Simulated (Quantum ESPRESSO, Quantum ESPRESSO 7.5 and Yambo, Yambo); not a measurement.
# WSeS (2H monolayer (Janus)): G0W0 with Yambo, start to end

How does a plane-wave GW calculation on WSeS (2H monolayer (Janus)) run from the first input to the gap?

Calculated with Quantum ESPRESSO 7.5 and Yambo 5.3.0; PBE and many-body steps on it, plane waves.

**What was measured.**

- Gap 1.84 eV: optical gap, neutral exciton emission from PL; photoluminescence; 300 K; monolayer (non-encapsulated monolayer on SiO2/Si) (“The Defects Genome of 2D Janus Transition Metal Dichalcogenides”, 2024, arxiv:2403.06165).

## (1) The structure

The cell holds 3 atoms: 1 W, 1 S and 1 Se. Its edges and angles: a = 3.253 Å, b = 3.253 Å, c = 16.000 Å, α = 90.0°, β = 90.0°, γ = 120.0°. Vacuum lies along c.

The structure was relaxed with PBE. The runs that relaxed it are not among those shown. Spin-orbit coupling is left out unless a step names it.

## (2) Ground state

This step: Quantum ESPRESSO 7.5; DFT, PBE, plane waves, norm-conserving pseudopotentials.

The ground-state density comes first.

Contents of pw.in:

```
&control
  calculation = 'scf'
  prefix = 'x'
  outdir = 'o'
  pseudo_dir = 'pseudo'
/
&system
  ibrav = 0
  nat = 3
  ntyp = 3
  ecutwfc = 104.0
  nbnd = 27
  force_symmorphic = .true.
/
&electrons
  conv_thr = 1e-10
  electron_maxstep = 80
  mixing_beta = 0.5
/
ATOMIC_SPECIES
  W 183.84 W.upf
  S 32.06 S.upf
  Se 78.971 Se.upf
CELL_PARAMETERS angstrom
  3.2527335269 -0.0000000002 0.0000000000
  -1.6263667633 2.8169498662 0.0000000000
  0.0000000000 0.0000000000 16.0000000000
ATOMIC_POSITIONS crystal
  W 0.3333333333 0.6666666667 0.5036869203
  S 0.6666666667 0.3333333333 0.5997416286
  Se 0.6666666667 0.3333333333 0.3965714510
K_POINTS automatic
  12 12 1 0 0 0
```

On the command line:

```bash
> OMP_NUM_THREADS=1 mpirun -n 4 pw.x -nk 4 -in pw.in > pw.out
```

What it wrote:

```text
Program PWSCF v.7.5 starts

     This program is part of the open-source Quantum ESPRESSO suite
     for quantum simulation of materials; please cite
         "P. Giannozzi et al., J. Phys.:Condens. Matter 21 395502 (2009);
         "P. Giannozzi et al., J. Phys.:Condens. Matter 29 465901 (2017);
         "P. Giannozzi et al., J. Chem. Phys. 152 154105 (2020);
     in publications or presentations arising from this work. More details at
     Message from routine setup:
     using ibrav=0 with symmetry is DISCOURAGED, use correct ibrav instead

     G-vector sticks info

     bravais-lattice index     =            0
     lattice parameter (alat)  =       6.1468  a.u.
     unit-cell volume          =     989.3369 (a.u.)^3
     number of atoms/cell      =            3
     number of atomic types    =            3
     number of electrons       =        44.00
     number of Kohn-Sham states=           27
     kinetic-energy cutoff     =     104.0000  Ry
     charge density cutoff     =     416.0000  Ry
     scf convergence threshold =      1.0E-10
     mixing beta               =       0.5000
     number of iterations used =            8  plain     mixing
     Exchange-correlation= PBE
                           (   1   4   3   4   0   0   0)

     celldm(1)=   6.146776  celldm(2)=   0.000000  celldm(3)=   0.000000
     celldm(4)=   0.000000  celldm(5)=   0.000000  celldm(6)=   0.000000

     crystal axes: (cart. coord. in units of alat)
               a(1) = (   1.000000  -0.000000   0.000000 )
               a(2) = (  -0.500000   0.866025   0.000000 )
               a(3) = (   0.000000   0.000000   4.918940 )

     reciprocal axes: (cart. coord. in units 2 pi/alat)
               b(1) = (  1.000000  0.577350 -0.000000 )
               b(2) = (  0.000000  1.154701 -0.000000 )
               b(3) = ( -0.000000 -0.000000  0.203296 )
     Pseudo is Norm-conserving + core correction, Zval = 14.0
     Generated using ONCVPSP code by D. R. Hamann
     Using radial grid of 1396 points,  8 beta functions with:
     Pseudo is Norm-conserving + core correction, Zval =  6.0
     Generated using ONCVPSP code by D. R. Hamann
     Using radial grid of 1146 points,  6 beta functions with:
     Pseudo is Norm-conserving + core correction, Zval = 24.0
     Generated using ONCVPSP code by D. R. Hamann
     Using radial grid of 1214 points,  6 beta functions with:
     W                14.00   183.84000     W ( 1.00)
     S                 6.00    32.06000     S ( 1.00)
     Se               24.00    78.97100     Se( 1.00)

      6 Sym. Ops. (no inversion) found

   Cartesian axes

     site n.     atom                  positions (alat units)
         1        W      tau(   1) = (  -0.0000000   0.5773503   2.4776056  )
         2        S      tau(   2) = (   0.5000000   0.2886751   2.9500929  )
         3        Se     tau(   3) = (   0.5000000   0.2886751   1.9507110  )

     number of k points=    19
                       cart. coord. in units 2pi/alat
        k(    1) = (   0.0000000   0.0000000   0.0000000), wk =   0.0138889
        k(    2) = (   0.0000000   0.0962250   0.0000000), wk =   0.0833333
        k(    3) = (   0.0000000   0.1924501   0.0000000), wk =   0.0833333
        k(    4) = (   0.0000000   0.2886751   0.0000000), wk =   0.0833333
        k(    5) = (   0.0000000   0.3849002   0.0000000), wk =   0.0833333
        k(    6) = (   0.0000000   0.4811252   0.0000000), wk =   0.0833333
        k(    7) = (  -0.0000000  -0.5773503   0.0000000), wk =   0.0416667
        k(    8) = (   0.0833333   0.1443376   0.0000000), wk =   0.0833333
        k(    9) = (   0.0833333   0.2405626   0.0000000), wk =   0.1666667
        k(   10) = (   0.0833333   0.3367877   0.0000000), wk =   0.1666667
     [... 7 further rows ...]
        k(   18) = (   0.2500000   0.5292377   0.0000000), wk =   0.1666667
        k(   19) = (   0.3333333   0.5773503   0.0000000), wk =   0.0277778

     Dense  grid:   141497 G-vectors     FFT dimensions: (  40,  40, 200)

     Initial potential from superposition of free atoms

     starting charge      43.9994, renormalised to      44.0000
     Starting wfcs are   27 randomized atomic wfcs

     per-process dynamical memory:   124.4 Mb

     Self-consistent Calculation

     iteration #  1     ecut=   104.00 Ry     beta= 0.50

     Threshold (ethr) on eigenvalues was too large:
     Diagonalizing with lowered threshold

     total energy              =    -850.42920644 Ry
     estimated scf accuracy    <       0.09941937 Ry

     iteration #  2     ecut=   104.00 Ry     beta= 0.50

     total energy              =    -850.41548202 Ry
     estimated scf accuracy    <       0.18955997 Ry

     iteration #  3     ecut=   104.00 Ry     beta= 0.50

     total energy              =    -850.44920778 Ry
     estimated scf accuracy    <       0.05633437 Ry

     iteration #  4     ecut=   104.00 Ry     beta= 0.50

     total energy              =    -850.45464945 Ry
     estimated scf accuracy    <       0.00199944 Ry

     iteration #  5     ecut=   104.00 Ry     beta= 0.50

     total energy              =    -850.45500865 Ry
     estimated scf accuracy    <       0.00250658 Ry

     iteration #  6     ecut=   104.00 Ry     beta= 0.50

     total energy              =    -850.45527810 Ry
     estimated scf accuracy    <       0.00006362 Ry

     iteration #  7     ecut=   104.00 Ry     beta= 0.50

     total energy              =    -850.45529289 Ry
     estimated scf accuracy    <       0.00000674 Ry

     iteration #  8     ecut=   104.00 Ry     beta= 0.50

     total energy              =    -850.45529381 Ry
     estimated scf accuracy    <       0.00000048 Ry

     iteration #  9     ecut=   104.00 Ry     beta= 0.50

     total energy              =    -850.45529395 Ry
     estimated scf accuracy    <       0.00000005 Ry

     iteration # 10     ecut=   104.00 Ry     beta= 0.50

     total energy              =    -850.45529396 Ry
     estimated scf accuracy    <          3.2E-09 Ry

     iteration # 11     ecut=   104.00 Ry     beta= 0.50

     End of self-consistent calculation

          k = 0.0000 0.0000 0.0000 ( 17583 PWs)   bands (ev):

  -206.3350-145.8337-145.8337-145.7891 -72.5243 -46.0289 -46.0289 -45.9901
   -45.9901 -45.9764 -36.7492 -36.6164 -36.6164 -13.2002 -11.7206  -4.6534
    -1.1561  -1.1561  -0.6767   0.2598   0.2598   1.4630   4.4247   4.4247
     4.6620   4.6620   5.8029

          k = 0.0000 0.0962 0.0000 ( 17633 PWs)   bands (ev):

  -206.3350-145.8337-145.8337-145.7891 -72.5235 -46.0289 -46.0285 -45.9902
   -45.9902 -45.9762 -36.7459 -36.6342 -36.6205 -13.0936 -11.6727  -4.5214
    -1.4823  -1.0779  -0.8418   0.1122   0.2504   1.4175   4.2374   4.3195
     4.4814   4.6779   6.0373

          k = 0.0000 0.1925 0.0000 ( 17645 PWs)   bands (ev):

  -206.3350-145.8337-145.8337-145.7891 -72.5213 -46.0289 -46.0276 -45.9906
   -45.9903 -45.9758 -36.7367 -36.6826 -36.6319 -12.7884 -11.5367  -4.1593
    -2.1650  -1.3692  -0.9379  -0.1462   0.1127   1.1831   3.7130   4.2417
     4.2727   5.0887   6.4706

          k = 0.0000 0.2887 0.0000 ( 17667 PWs)   bands (ev):

     [... further k-points ...]

     highest occupied, lowest unoccupied level (ev):     1.5289    3.2240

!    total energy              =    -850.45529396 Ry
     estimated scf accuracy    <          5.3E-11 Ry

     The total energy is the sum of the following terms:
     one-electron contribution =   -2606.54658063 Ry
     hartree contribution      =    1271.34020163 Ry
     xc contribution           =     -97.21400379 Ry
     ewald contribution        =     581.96508882 Ry

     convergence has been achieved in  11 iterations

     XML data file, charge density, pseudopotentials, collected wavefunctions

=------------------------------------------------------------------------------=
   JOB DONE.
=------------------------------------------------------------------------------=
```

The job ended after 51 s (4 MPI ranks of Arm Neoverse V1, shared host; peak memory 0.77 GiB; 3.4 min of CPU time).

This step gave:

* total energy: -11571.0337 eV
* gap: 1.695 eV
* k of the valence top: 0.3333, 0.3333, 0
* k of the conduction bottom: 0.3333, 0.3333, 0
* least direct gap: 1.695 eV

The gap is direct, at (0.333, 0.333, 0.000).

## (3) Bands along the symmetry lines

The cheap functional maps the bands first; the places of the edges decide which points the dearer methods must see.

Contents of pw.in:

```
&control
  calculation = 'bands'
  prefix = 'x'
  outdir = 'o'
  pseudo_dir = 'pseudo'
/
&system
  ibrav = 0
  nat = 3
  ntyp = 3
  ecutwfc = 104.0
  nbnd = 28
  force_symmorphic = .true.
/
&electrons
  conv_thr = 1e-9
  electron_maxstep = 80
  diago_full_acc = .true.
  diago_thr_init = 5e-6
/
ATOMIC_SPECIES
  W 183.84 W.upf
  S 32.06 S.upf
  Se 78.971 Se.upf
CELL_PARAMETERS angstrom
  3.2527335269 -0.0000000002 0.0000000000
  -1.6263667633 2.8169498662 0.0000000000
  0.0000000000 0.0000000000 16.0000000000
ATOMIC_POSITIONS crystal
  W 0.3333333333 0.6666666667 0.5036869203
  S 0.6666666667 0.3333333333 0.5997416286
  Se 0.6666666667 0.3333333333 0.3965714510
K_POINTS crystal
  25
  0.00000000 0.00000000 0.00000000 1
  0.06250000 0.00000000 0.00000000 1
  0.12500000 0.00000000 0.00000000 1
  0.18750000 0.00000000 0.00000000 1
  0.25000000 0.00000000 0.00000000 1
  0.31250000 0.00000000 0.00000000 1
  0.37500000 0.00000000 0.00000000 1
  0.43750000 0.00000000 0.00000000 1
  0.50000000 0.00000000 0.00000000 1
  0.47916667 0.04166667 0.00000000 1
  0.45833333 0.08333333 0.00000000 1
  0.43750000 0.12500000 0.00000000 1
  0.41666666 0.16666666 0.00000000 1
  0.39583333 0.20833333 0.00000000 1
  0.37500000 0.25000000 0.00000000 1
  0.35416666 0.29166666 0.00000000 1
  0.33333333 0.33333333 0.00000000 1
  0.29166666 0.29166666 0.00000000 1
  0.25000000 0.25000000 0.00000000 1
  0.20833333 0.20833333 0.00000000 1
  0.16666666 0.16666666 0.00000000 1
  0.12500000 0.12500000 0.00000000 1
  0.08333333 0.08333333 0.00000000 1
  0.04166667 0.04166667 0.00000000 1
  0.00000000 0.00000000 0.00000000 1
```

What it wrote:

```text
[banner, memory and clock lines left out]
Program PWSCF v.7.5 starts

     Atomic positions and unit cell read from directory:
     o/x.save/

     Message from routine setup:
     using ibrav=0 with symmetry is DISCOURAGED, use correct ibrav instead

     G-vector sticks info

     bravais-lattice index     =            0
     lattice parameter (alat)  =       6.1468  a.u.
     unit-cell volume          =     989.3369 (a.u.)^3
     number of atoms/cell      =            3
     number of atomic types    =            3
     number of electrons       =        44.00
     number of Kohn-Sham states=           28
     kinetic-energy cutoff     =     104.0000  Ry
     charge density cutoff     =     416.0000  Ry
     Exchange-correlation= PBE
                           (   1   4   3   4   0   0   0)

     celldm(1)=   6.146776  celldm(2)=   0.000000  celldm(3)=   0.000000
     celldm(4)=   0.000000  celldm(5)=   0.000000  celldm(6)=   0.000000

     crystal axes: (cart. coord. in units of alat)
               a(1) = (   1.000000  -0.000000   0.000000 )
               a(2) = (  -0.500000   0.866025   0.000000 )
               a(3) = (   0.000000   0.000000   4.918940 )

     reciprocal axes: (cart. coord. in units 2 pi/alat)
               b(1) = (  1.000000  0.577350 -0.000000 )
               b(2) = (  0.000000  1.154701 -0.000000 )
               b(3) = ( -0.000000 -0.000000  0.203296 )
     Pseudo is Norm-conserving + core correction, Zval = 14.0
     Generated using ONCVPSP code by D. R. Hamann
     Using radial grid of 1396 points,  8 beta functions with:
     Pseudo is Norm-conserving + core correction, Zval =  6.0
     Generated using ONCVPSP code by D. R. Hamann
     Using radial grid of 1146 points,  6 beta functions with:
     Pseudo is Norm-conserving + core correction, Zval = 24.0
     Generated using ONCVPSP code by D. R. Hamann
     Using radial grid of 1214 points,  6 beta functions with:
     W                14.00   183.84000     W ( 1.00)
     S                 6.00    32.06000     S ( 1.00)
     Se               24.00    78.97100     Se( 1.00)

      6 Sym. Ops. (no inversion) found

   Cartesian axes

     site n.     atom                  positions (alat units)
         1        W      tau(   1) = (  -0.0000000   0.5773503   2.4776056  )
         2        S      tau(   2) = (   0.5000000   0.2886751   2.9500929  )
         3        Se     tau(   3) = (   0.5000000   0.2886751   1.9507110  )

     number of k points=    25
                       cart. coord. in units 2pi/alat
        k(    1) = (   0.0000000   0.0000000   0.0000000), wk =   0.0800000
        k(    2) = (   0.0625000   0.0360844   0.0000000), wk =   0.0800000
        k(    3) = (   0.1250000   0.0721688   0.0000000), wk =   0.0800000
[...]
[... 13 further rows ...]
        k(   24) = (   0.0416667   0.0721688   0.0000000), wk =   0.0800000
        k(   25) = (   0.0000000   0.0000000   0.0000000), wk =   0.0800000

     Dense  grid:   141497 G-vectors     FFT dimensions: (  40,  40, 200)

     The potential is recalculated from file :
     o/x.save/charge-density

     Starting wfcs are   27 randomized atomic wfcs +    1 random wfcs

     Band Structure Calculation

     End of band structure calculation

          k = 0.0000 0.0000 0.0000 ( 17583 PWs)   bands (ev):

  -206.3351-145.8337-145.8337-145.7891 -72.5243 -46.0289 -46.0289 -45.9901
   -45.9901 -45.9764 -36.7492 -36.6164 -36.6164 -13.2002 -11.7206  -4.6534
    -1.1561  -1.1561  -0.6767   0.2598   0.2598   1.4630   4.4247   4.4247
     4.6620   4.6620   5.8027   6.6161

          k = 0.0625 0.0361 0.0000 ( 17637 PWs)   bands (ev):

  -206.3351-145.8337-145.8337-145.7891 -72.5239 -46.0289 -46.0287 -45.9902
   -45.9901 -45.9763 -36.7473 -36.6265 -36.6187 -13.1399 -11.6935  -4.5786
[...]
4.4899   4.6389   5.9512   6.7176

          k = 0.1250 0.0722 0.0000 ( 17649 PWs)   bands (ev):

  -206.3351-145.8337-145.8337-145.7891 -72.5226 -46.0289 -46.0282 -45.9904
[...]
4.3773   4.8598   6.2347   6.9499

[...]
k = 0.0417 0.0722 0.0000 ( 17640 PWs)   bands (ev):

  -206.3351-145.8337-145.8337-145.7891 -72.5237 -46.0289 -46.0287 -45.9902
[...]
4.4989   4.6496   5.9904   6.7442

          k = 0.0000 0.0000 0.0000 ( 17583 PWs)   bands (ev):

  -206.3351-145.8337-145.8337-145.7891 -72.5243 -46.0289 -46.0289 -45.9901
   -45.9901 -45.9764 -36.7492 -36.6164 -36.6164 -13.2002 -11.7206  -4.6534
    -1.1561  -1.1561  -0.6767   0.2598   0.2598   1.4630   4.4247   4.4247
     4.6620   4.6620   5.8026   6.6162

     XML data file, pseudopotentials, collected wavefunctions
```

Run time: 19 s. Hardware: 4 MPI ranks; peak memory 0.56 GiB.

Numbers from this step:

* gap: 1.695 eV
* k of the valence top: 0.3333, 0.3333, 0
* k of the conduction bottom: 0.3333, 0.3333, 0
* least direct gap: 1.695 eV

The gap is 1.695 eV, as in the run before at this level.

The electronic bands at the labelled points (eV, zero at the top of the highest filled band):

| point | band 19 | band 20 | band 21 | band 22 | band 23 | band 24 | band 25 | band 26 |
| --- | --- | --- | --- | --- | --- | --- | --- | --- |
| Γ | -2.21 | -1.27 | -1.27 | -0.07 | 2.90 | 2.90 | 3.13 | 3.13 |
| halfway | -2.59 | -1.71 | -1.61 | -0.79 | 2.06 | 2.48 | 3.05 | 4.00 |
| M | -3.19 | -2.12 | -1.03 | -0.90 | 2.61 | 2.95 | 3.82 | 4.53 |
| halfway | -3.34 | -2.70 | -2.12 | -0.36 | 2.31 | 3.23 | 3.63 | 4.44 |
| K | -3.79 | -3.24 | -2.32 | 0.00 | 1.70 | 3.10 | 3.74 | 5.17 |
| halfway | -3.27 | -2.07 | -1.42 | -0.70 | 1.82 | 2.57 | 2.89 | 4.35 |
| Γ | -2.21 | -1.27 | -1.27 | -0.07 | 2.90 | 2.90 | 3.13 | 3.13 |

(Continued in part 2 of 3.)

[Paths, hosts, dates, memory and timing lines, banners, echoed tables and standing remarks are left out of the program output.]

[Logs are printed without paths, hosts, clocks, repeated set-up lines and the standing remarks that a program may print on its own settings, such as how far it seeks lower states.]

[Runs of the session that timed out or met a known fault of the program may be left out.]

[Hosts, paths, dates, database ids (printed as entryN), source tags and the programs' standing remarks are cut or masked in the printed files.]
